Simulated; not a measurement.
# HoCuSi: spectral function in the small cell's zone, part 3 of 3

Aim: the bands of HoCuSi unfolded onto the small cell's zone, to see what the superstructure does to them. Spin–orbit coupling is left out of the bands unless a step names it.

DFT, LDA+U, plane-wave PAW, default files, scalar-relativistic.

So far: Starting point; Unfolding onto the small cell.

In doubt: a part-filled 4f shell, where there is one, can sit in one of many states, so energies may not be the lowest and differences between runs may mislead; derivatives with an open 4f shell can jump between states, which bears on forces and vibrations.

### 2. Unfolding onto the small cell (continued)

The intensity has structure finer than the step of the table below, so its rows give means over 1 eV, whole bins alone (the curve runs from -25.9 to 1.43 eV). Peaks (eV: height): Cu L-alpha -3.5: 99.7; Si K-beta -4.0: 62.8, -1.0: 99.8; Si K-beta, E along x -4.5: 72.2, -1.7: 87.5; Si K-beta, E along y -4.5: 72.2, -1.7: 87.5; Si K-beta, E along z -3.8: 65.8, -0.8: 156.

Shapes are the site's partial DOS without matrix elements, which overweights lines from ligand s bands. Intensity against emission energy less the core level's binding energy, zero at the Fermi level; means over each step; values in % of the unpolarised maximum:

```
emission energy less the core level's binding energy (eV)  Cu L-alpha  Si K-beta  Si K-beta, E along x  Si K-beta, E along y  Si K-beta, E along z  Si L2,3
                                                      -25      0.0630       1.01                 0.979                 0.979                  1.08    0.207
                                                      -24      0.0846       1.91                  1.82                  1.82                  2.08    0.434
                                                      -23      0.0903       1.91                  1.81                  1.81                  2.12    0.468
                                                      -22      0.0745      0.728                 0.690                 0.690                 0.806    0.125
                                                      -21      0.0729      0.312                 0.304                 0.304                 0.327   0.0625
                                                      -20      0.0792      0.219                 0.219                 0.219                 0.219   0.0557
                                                      -19      0.0887      0.193                 0.197                 0.197                 0.186   0.0591
                                                      -18       0.101      0.192                 0.198                 0.198                 0.180   0.0675
                                                      -17       0.116      0.204                 0.212                 0.212                 0.186   0.0810
                                                      -16       0.136      0.226                 0.237                 0.237                 0.202    0.101
                                                      -15       0.161      0.258                 0.273                 0.273                 0.228    0.131
                                                      -14       0.194      0.305                 0.325                 0.325                 0.264    0.179
                                                      -13       0.239      0.370                 0.398                 0.398                 0.315    0.261
                                                      -12       0.302      0.468                 0.508                 0.508                 0.389    0.423
                                                      -11       0.399      0.632                 0.693                 0.693                 0.509    0.840
                                                      -10       0.577       1.03                  1.15                  1.15                 0.795     4.04
                                                       -9        1.03       2.36                  2.69                  2.69                  1.69     25.8
                                                       -8        2.03       3.76                  4.47                  4.47                  2.35     81.6
                                                       -7        2.31       3.76                  4.53                  4.53                  2.23     26.8
                                                       -6        4.19       10.3                  13.3                  13.3                  4.30     2.67
                                                       -5        15.3       41.6                  53.1                  53.1                  18.7     6.16
                                                       -4        64.9       60.6                  62.8                  62.8                  56.0     5.03
                                                       -3        69.3       42.9                  46.7                  46.7                  35.3     9.30
                                                       -2        17.3       71.0                  78.4                  78.4                  56.1     7.48
                                                       -1        8.54       93.0                  73.7                  73.7                   131     3.78
                                                        0        3.57       34.3                  23.2                  23.2                  55.6    0.650
```

Window up to 1.3 eV. Shell moments, by row:

```
element  shell  occupied states an atom  centre of occupied part (eV)  rms width of occupied part (eV)  centre up to the window's top (eV)  rms width up to the window's top (eV)
     Ho     6s                   0.4577                        -5.526                            3.422                              -4.813                                  3.786
     Ho     5p                     5.88                        -23.66                           0.6036                              -23.66                                 0.6036
     Ho    6p*                   0.1913                        -3.745                            2.778                              -2.675                                  3.065
     Ho     5d                    2.657                        -3.413                            3.191                              -2.048                                  3.231
     Ho     4f                    10.03                        -7.536                            1.399                              -5.202                                  3.919
     Cu     4s                   0.6206                        -5.941                            3.825                              -5.775                                  3.915
     Cu    4p*                   0.1021                        -2.947                            2.748                              -1.603                                  2.787
     Cu     3d                    9.675                        -3.434                            1.006                              -3.387                                   1.09
     Si     3s                    1.185                        -7.248                            2.467                              -7.198                                  2.537
     Si     3p                    3.178                        -2.871                            3.187                              -2.623                                  3.203
```

Recipe: projected DOS times atomic cross section and asymmetry factor (unpolarised light, 45° from the beam), occupied states only, Fermi edge at 300 K, a Lorentzian width of 0.1 eV growing by 0.03 eV per eV of binding energy, and a resolution of 0.3 eV. Curves are cut 10 eV under the photon energy, above any shell that the free atom's threshold puts out of reach, or at the lower edge of the window: 11.2 eV at 21.2 eV, 25.9 eV at 40.8 eV, 25.9 eV at 1486.7 eV, 25.9 eV at 8047.8 eV and 25.9 eV at 9251.7 eV. A star in tables and legends marks shells that hold the states left over by the projection (0.5 % of the filled ones), a stand-in for orbitals that the files don't project on. Matrix elements of the solid and inelastic losses aren't modelled, nor non-dipole terms, which matter above 3 keV.

How the area divides among the shells (%):

```
shell  21.2 eV  40.8 eV  1486.7 eV  8047.8 eV  9251.7 eV
Ho 5p      0.0     29.0       16.9       78.1       81.5
Ho 5d     37.1      5.4        2.2        3.1        2.9
Ho 4f      6.9     15.7       65.7       12.7       10.1
Cu 3d     52.2     46.8       13.3        2.5        2.0
Si 3s      0.8      0.8        0.9        1.7        1.6
Si 3p      2.8      2.0        0.5        0.2        0.2
```

At this lattice the functional leaves a pressure of -6.5 GPa, which narrows the bands against the functional's own equilibrium. At the Fermi level the DOS is 1.68 states/eV a cell, and on the broadened curves Ho 5d holds 59 % of the total there.

### 3. Other settings

This step: DFT, LDA+U, plane-wave PAW, default files, scalar-relativistic; changed: crystal.symmetry = {"detect": false}.

Other settings are tried.

Input file input.yaml:

```yaml
crystal:
  lattice:
    - [4.137, 0.0, 0.0]
    - [-2.0685, 3.5827470955, 0.0]
    - [0.0, 0.0, 7.355]
  atoms:
    - { symbol: Ho, position: [0.0, 0.0, 0.5], spin: 4.0 }
    - { symbol: Ho, position: [0.0, 0.0, 0.0], spin: 4.0 }
    - { symbol: Cu, position: [0.6666666667, 0.3333333333, 0.75], spin: 0.6 }
    - { symbol: Cu, position: [0.3333333333, 0.6666666667, 0.25], spin: 0.6 }
    - { symbol: Si, position: [0.6666666667, 0.3333333333, 0.25] }
    - { symbol: Si, position: [0.3333333333, 0.6666666667, 0.75] }
  symmetry: { detect: false }
magnetization:
  spin_polarized: true
kpoints:
  mp_grid: { grid: [12, 12, 6] }
scf:
  occupations: { method: fermi_dirac, width: 0.05 }
  n_extra_bands: 10
hamiltonian:
  xc: lda
  pseudopotentials: { kind: paw }
  hubbard: [{ species: Ho, l: f, u_eff: 6 }]
output:
  forces: true
  stress: true
  eigenstates:
    kpoints:
      - [0.0, 0.0, 0.0]
      - [0.125, 0.0, 0.0]
      - [0.25, 0.0, 0.0]
      - [0.375, 0.0, 0.0]
      - [0.5, 0.0, 0.0]
      - [0.4166665, 0.1666665, 0.0]
      - [0.333333, 0.333333, 0.0]
      - [0.24999975, 0.24999975, 0.0]
      - [0.1666665, 0.1666665, 0.0]
      - [0.08333325, 0.08333325, 0.0]
      - [0.0, 0.0, 0.25]
      - [0.0, 0.0, 0.5]
      - [0.0, 0.0, -0.25]
    e_range: [-9.0, 4.0]
    unfold: { supercell_matrix: [[1, 0, 0], [0, 1, 0], [0, 0, 2]] }
```

Run with:

```console
> dft run input.yaml --threads 4 --pin off --max-ram 10240MiB --backend cpu --events-out ev --progress --plain --runs-dir out
```

Numbers of over 12 decimals in the logs are rounded to 6 here.

What it wrote:

```text
Warning: the band count 54 (scf.n_extra_bands) hosts the net moment |M| = 9.2000 μB (N_el = 88) but caps the reachable moment at 2·n_bands − N_el = 20.0000 μB, below the 59 bands that the automatic rule leaves for it — a moment growing past the seed, or the majority channel's smearing tail, pins there with fewer empty majority states than that count leaves; raise or omit scf.n_extra_bands unless the cap is intended
Ho: projections on atomic orbitals take those of the free atom [Kr 4d10] 4f11 5s2 5p6 5d0 6s2, of charge +0.00 (hamiltonian.pseudopotentials.projection_atoms); the dataset's partial waves leave at most 4.5e-4 of an orbital's norm unspanned inside its sphere
Cu: projections on atomic orbitals take those of the free atom [Ne] 3s2 3p6 3d10 4s1, of charge +0.00 (hamiltonian.pseudopotentials.projection_atoms); the dataset's partial waves leave at most 2.0e-6 of an orbital's norm unspanned inside its sphere
Si: projections on atomic orbitals take those of the free atom [Ne] 3s2 3p2, of charge +0.00 (hamiltonian.pseudopotentials.projection_atoms); the dataset's partial waves leave at most 6.1e-8 of an orbital's norm unspanned inside its sphere
scf.n_extra_bands = 10 over 44 filled bands (N_el = 88.0): the run solves 54 bands
Engine: dft, x86_64-unknown-linux-gnu
Pseudopotentials: kind: paw
Pseudopotential: Ho, paw, valence charge 21, recommended cutoff 420 eV (normal), Ho.paw
Pseudopotential: Cu, paw, valence charge 19, recommended cutoff 420 eV (normal), Cu.paw
Pseudopotential: Si, paw, valence charge 4, recommended cutoff 420 eV (normal), Si.paw
Functional definition: SPW92
  exchange = slater_x
  correlation = pw_c
Crystal: 6 atoms, lattice volume = 109.015 Å³
Basis set: ecut = 420 eV, 2101 PW (Γ)
Bands: 58, of which v1, the nominal top of the filled ones, is band 44 counted from 1 (43 counted from 0)
Symmetry: 1 space group operations
k-points: 436 of 864 (time reversal used)
Non-local potential: Ho, projectors of the file, l = 0: 3, l = 1: 2, l = 2: 2, l = 3: 3
Non-local potential: Cu, projectors of the file, l = 0: 3, l = 1: 2, l = 2: 3, l = 3: 1
Non-local potential: Si, projectors of the file, l = 0: 2, l = 1: 2, l = 2: 2
PAW form: soft (Blöchl's): semilocal exchange-correlation on the pseudo side does not see the compensation charge
PAW frozen core: Ho, regenerated for the run's functional, and the local potential with it (the file was generated under x = pbe(κ = 0.804, μ = 0.219515), c = pbe(β = 0.066725))
PAW frozen core: Cu, regenerated for the run's functional, and the local potential with it (the file was generated under x = pbe(κ = 0.804, μ = 0.219515), c = pbe(β = 0.066725))
PAW frozen core: Si, regenerated for the run's functional, and the local potential with it (the file was generated under x = pbe(κ = 0.804, μ = 0.219515), c = pbe(β = 0.066725))
PAW one-centre angular grid: Ho, 590 points (default); XC on 64 Gauss nodes
[...]
SCF iter   9: F=—  HF=-36529.697857 eV  |F-HF|=—  |Δ(HF+E_count)|=   2.03e-3  Δρ=8.32e-4 (↑5.42e-4 ↓8.32e-4)  dr2=1.66e-3  dr2_m=2.99e-5  M=8.116 μB ∫|m|=8.242 μB  β_m=0.94  ethr=1.13e-5  ⟨swp⟩=2.3  Hψ=84372  notcnv=0
SCF iter  10: F=—  HF=-36529.700040 eV  |F-HF|=—  |Δ(HF+E_count)|=   2.18e-3  Δρ=1.13e-3 (↑1.02e-3 ↓1.13e-3)  dr2=3.15e-3  dr2_m=8.93e-5  M=8.112 μB ∫|m|=8.233 μB  β_m=0.63  ethr=1.88e-6  ⟨swp⟩=2.0  Hψ=92228  notcnv=0
SCF iter  11: F=—  HF=-36529.699791 eV  |F-HF|=—  |Δ(HF+E_count)|=   2.49e-4  Δρ=1.98e-4 (↑1.50e-4 ↓1.98e-4)  dr2=5.82e-5  dr2_m=1.78e-5  M=8.111 μB ∫|m|=8.231 μB  β_m=0.70  ethr=1.88e-6  ⟨swp⟩=2.0  Hψ=90274  notcnv=0
SCF iter  12: F=—  HF=-36529.699862 eV  |F-HF|=—  |Δ(HF+E_count)|=   7.09e-5  Δρ=1.19e-4 (↑9.20e-5 ↓1.19e-4)  dr2=2.96e-5  dr2_m=3.50e-7  M=8.111 μB ∫|m|=8.229 μB  β_m=0.63  ethr=6.61e-8  ⟨swp⟩=2.0  Hψ=92094  notcnv=0
Bands: 54, of which v1, the nominal top of the filled ones, is band 44 counted from 1 (43 counted from 0)
Initial density: handed on by an earlier stage of this run
Starting moments: Σ|m| = 1.2 μB on 2 of 6 sites; this step starts from the density that it was given
SCF iter   1: F=—  HF=-36529.715061 eV  |F-HF|=—  |Δ(HF+E_count)|=         —  Δρ=1.87e-2 (↑1.00e-4 ↓1.87e-2)  dr2=3.96e-2  dr2_m=8.75e-2  M=8.099 μB ∫|m|=8.231 μB  ethr=1.14e-6  ⟨swp⟩=7.4  Hψ=291195  notcnv=0  defer=840
iteration 1: the SCF starts in the orbital order of the open f shells that the search before it chose, by its bands or by converging an SCF in each of two, with that order's moments; no other order was found more than 0.2 meV higher (one found slightly lower counts as degenerate)
preconditioner: auto → Kerker (q_TF=auto, 2.633 Å⁻¹)  [metal: Δε(μ)=0.012 eV  Ē_g=10.303 eV  σ=0.050 eV  W_gap=0.06  n_scr=36 (ndim 8)  ℏωp=29.3 eV  f_vac=0.000  D(μ)=1.85/eV (n_scr^D=4)]
spin=Collinear: Kerker preconditioning applied to the charge; magnetization (m = ρ↑ − ρ↓) channel mixes plain (no charge-response kernel on spin).
SCF iter   2: F=—  HF=-36529.722570 eV  |F-HF|=—  |Δ(HF+E_count)|=   7.51e-3  Δρ=7.12e-4 (↑7.12e-4 ↓5.41e-4)  dr2=1.84e-3  dr2_m=3.34e-5  M=8.098 μB ∫|m|=8.236 μB  β_m=0.30  ethr=1.14e-6  ⟨swp⟩=3.6  Hψ=114339  notcnv=1
SCF iter   3: F=—  HF=-36529.722236 eV  |F-HF|=—  |Δ(HF+E_count)|=   3.34e-4  Δρ=3.21e-4 (↑3.21e-4 ↓2.44e-4)  dr2=3.52e-4  dr2_m=2.27e-5  M=8.098 μB ∫|m|=8.237 μB  β_m=0.35  ethr=1.14e-6  ⟨swp⟩=2.0  Hψ=76199  notcnv=0
SCF iter   4: F=—  HF=-36529.722200 eV  |F-HF|=—  |Δ(HF+E_count)|=         —  Δρ=2.39e-4 (↑2.39e-4 ↓1.82e-4)  dr2=2.45e-4  dr2_m=9.90e-6  M=8.098 μB ∫|m|=8.238 μB  β_m=0.35  ethr=4.00e-7  ⟨swp⟩=2.2  Hψ=72812  notcnv=0
Mixer restart at iter 4: flushing history
SCF iter   5: F=—  HF=-36529.722176 eV  |F-HF|=—  |Δ(HF+E_count)|=   2.36e-5  Δρ=1.45e-4 (↑1.45e-4 ↓1.40e-4)  dr2=7.65e-5  dr2_m=5.29e-6  M=8.099 μB ∫|m|=8.238 μB  β_m=0.45  ethr=2.79e-7  ⟨swp⟩=2.0  Hψ=59885  notcnv=0
SCF iter   6: F=—  HF=-36529.722167 eV  |F-HF|=—  |Δ(HF+E_count)|=   9.10e-6  Δρ=1.04e-4 (↑1.04e-4 ↓8.58e-5)  dr2=5.20e-5  dr2_m=2.18e-6  M=8.099 μB ∫|m|=8.239 μB  β_m=0.56  ethr=8.69e-8  ⟨swp⟩=2.0  Hψ=71482  notcnv=0
SCF iter   7: F=—  HF=-36529.722161 eV  |F-HF|=—  |Δ(HF+E_count)|=   6.44e-6  Δρ=4.91e-5 (↑3.42e-5 ↓4.91e-5)  dr2=4.04e-6  dr2_m=1.64e-7  M=8.099 μB ∫|m|=8.240 μB  β_m=0.78  ethr=5.91e-8  ⟨swp⟩=2.0  Hψ=73181  notcnv=0
Error: SIGTERM received: cancelled by the caller after 7 completed SCF iterations
```

Wall time 7.6 min (4 threads of Intel Xeon Platinum 8259CL at 2.50GHz (Skylake/Cascade Lake), shared host); peak memory 4.5 GiB.

The run was cut off at its time limit.

The program's message: “Error: SIGTERM received: cancelled by the caller after 7 completed SCF iterations”

### 4. What came out

```
least gap of the main run, on its meshes and path                                                       : under 0.05 eV or none
weight of the stored levels near the edges (6 eV each way at most) held by levels of under half a state : 8 %, in 2.9 levels a point
strongest listed peak within 13 eV of the zero, at 1486.7 eV                                            : 8.7 eV binding, mostly Ho 4f
strongest listed peak within 13 eV of the zero, at 21.2 eV                                              : 3.4 eV binding, mostly Cu 3d
Ho 4f centre of the filled part                                                                         : -7.54 eV (10.0 states an atom)
```

In words: In HoCuSi, 39 % of the unfolded weight of the stored levels near the edges (6 eV each way at most) lies in levels of weight 0.8 or more, which follow one band of the small cell, and 8 % in levels under 0.5 (counting the strongest levels, 40 or so a point); close or degenerate levels can share a band's weight without a visible splitting, and the cell has no clear gap on its mesh. At 21.2 eV the valence spectrum has its highest listed peaks within 10.8 eV at 0.8 eV (Ho 5d) and 3.4 eV (Cu 3d). At 1486.7 eV the valence spectrum has its highest listed peaks within 13 eV at 3.4 eV (Cu 3d), 5.7 eV (Ho 4f), 8.0 eV (Ho 4f) and 8.7 eV (Ho 4f). The shell named is the one with most of the intensity, cross sections included, not always the one with most states there. The state is magnetic, reached from one typed start; no other magnetic start was tried. Band theory can't give the multiplets or the screened and unscreened peaks that open f shells show in photoemission, so the f part is a rough guide. Spin–orbit coupling is left out, which matters for the heavy atoms here. The small cell is a construct: the lattice that results if the sites told apart by the superstructure are taken as alike. No such crystal need exist. Point labels of the unfolded spectra are those of the small cell's ideal zone; band tables of other cells use their own zones, and a strained cell shifts the points a little. In an ordered cell, fractional weights come from the new period, which folds the small cell's bands onto each other and mixes them.

[Logs are printed without paths, hosts, clocks, repeated set-up lines and the standing remarks that a program may print on its own settings, such as how far it seeks lower states.]

[Hosts, paths, dates, database ids (printed as entryN), source tags and the programs' standing remarks are cut or masked in the printed files.]

[Maps of the electrostatic potential energy from the program leave out the sawtooth potential of an applied field or a dipole correction, so their vacuum need not be flat; work functions include it.]
